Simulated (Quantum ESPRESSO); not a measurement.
Consider NdO (Fm-3m).

```xyz
2
Lattice="0.0000 2.5258 2.5258 2.5258 0.0000 2.5258 2.5258 2.5258 0.0000" Properties=species:S:1:pos:R:3 pbc="T T T"
Nd    0.0000    0.0000    0.0000
O     2.5258    2.5258    2.5258
```

Absorber: atom 2, with 6 Nd at 2.53 Å (octahedral, site symmetry m-3m). Method: Quantum ESPRESSO XSpectra, LDA, excited-electron core hole (neutral cell), 12-atom cell with 6.2 Å between holes, 5×6×6 k points, dipole transitions, Lorentzian half width 0.3 eV up to 4 eV, rising linearly to 2.5 eV at 25 eV, without spin-orbit coupling.

**Question.** Where do the maxima of the O K edge fall?

Main maxima up to 24 eV above the zero (height): 0.8 eV (1.56), 1.9 eV (1.98), 3.6 eV (1.43), 5.8 eV (1.74), 8.4 eV (0.73) and 18.0 eV (1.20). A K edge sees empty p states on the absorber. The total-energy difference is 535.03 eV. One term is added: -8.83 eV, since the hole is spin-paired here and a spin-polarised one costs that much less in the free atom (computed apart). The photon energy is then 526.20 eV. The functional leaves an error in such absolute values: in the free atom LDA prices this hole 4.1 eV below PBE (computed apart), and PBE is itself good to a few eV.

The O K spectrum (energy from the energy zero of the input (xe0, at the border of filled and empty states); intensity scaled to a mean of 1 over the first 20 eV; the points at xe0, where the cut of filled states can leave a spike, are interpolated):

```tsv
E (eV)	intensity
-2.0	0.07
-1.5	0.10
-1.0	0.15
-0.5	0.29
0.0	0.93
0.5	1.49
1.0	1.52
1.5	1.74
2.0	1.89
2.5	1.21
3.0	1.08
3.5	1.40
4.0	1.34
4.5	1.29
5.0	1.39
5.5	1.69
6.0	1.63
6.5	1.17
7.0	0.82
7.5	0.69
8.0	0.71
8.5	0.73
9.0	0.69
9.5	0.64
10.0	0.59
10.5	0.54
11.0	0.53
11.5	0.54
12.0	0.54
12.5	0.53
13.0	0.52
13.5	0.53
14.0	0.56
14.5	0.63
15.0	0.72
15.5	0.84
16.0	0.96
16.5	1.06
17.0	1.13
17.5	1.18
18.0	1.20
18.5	1.17
19.0	1.10
19.5	1.00
20.0	0.90
20.5	0.81
21.0	0.74
21.5	0.68
22.0	0.64
22.5	0.60
23.0	0.56
23.5	0.53
24.0	0.51
24.5	0.49
25.0	0.49
25.5	0.48
26.0	0.48
26.5	0.49
27.0	0.50
27.5	0.52
28.0	0.53
28.5	0.56
29.0	0.58
29.5	0.60
30.0	0.62
30.5	0.63
31.0	0.64
31.5	0.64
32.0	0.64
```

The run has no spin polarisation, although Nd can carry a moment. Lanthanide 4f electrons are frozen in the core. The unit cell's mesh shows no gap over 0.35 eV. That is right for a metallic compound; for a small-gap or correlated insulator it would be the fault of the functional or of the assumed magnetic order, and the hole would be screened too well. The holes are only 6.2 Å apart, so the shape is probably not converged with cell size; no larger cell was run here. The structure is a computed Materials Project entry and may be a hypothetical form.

What the underlying runs cost (LDA, NdO, cutoff 50 Ry), on shared hosts:

| program | run | atoms | k-mesh | core hole | hardware | wall time |
| --- | --- | --- | --- | --- | --- | --- |
| Quantum ESPRESSO's pw.x | SCF | 2 | 9×9×9 | – | 4 MPI ranks of Intel Xeon Platinum 8488C (Sapphire Rapids) | 4 s |
| Quantum ESPRESSO's pw.x | SCF | 12 | 5×5×5 | XCH | 4 MPI ranks of Intel Xeon Platinum 8488C (Sapphire Rapids) | 2.1 min |
| Quantum ESPRESSO's xspectra.x | a stored spectrum broadened anew | 12 | 5×6×6 | XCH | 1 thread of Intel Xeon Platinum 8488C (Sapphire Rapids) | 5.1 s |

Each time is that of one step. Some steps read the files of earlier runs, which need not all be listed here.

[Banner, clock and machine lines of the logs are left out without a mark of their own.]

[Logs are printed without paths, hosts, clocks, repeated set-up lines and the standing remarks that a program may print on its own settings, such as how far it seeks lower states.]

[Hosts, paths, dates, database ids (printed as entryN), source tags and the programs' standing remarks are cut or masked in the printed files.]

[Lists of maxima count a maximum above −3 eV only where it reaches 4 % of the highest in the window and stands out from its surroundings by 2 % of it (1.5 % where it reaches 55 %); shoulders and weaker maxima are passed over, and of the rest the first, up to two pre-edge ones and the few strongest are named.]

[This study's Quantum ESPRESSO runs used version 7.5.]
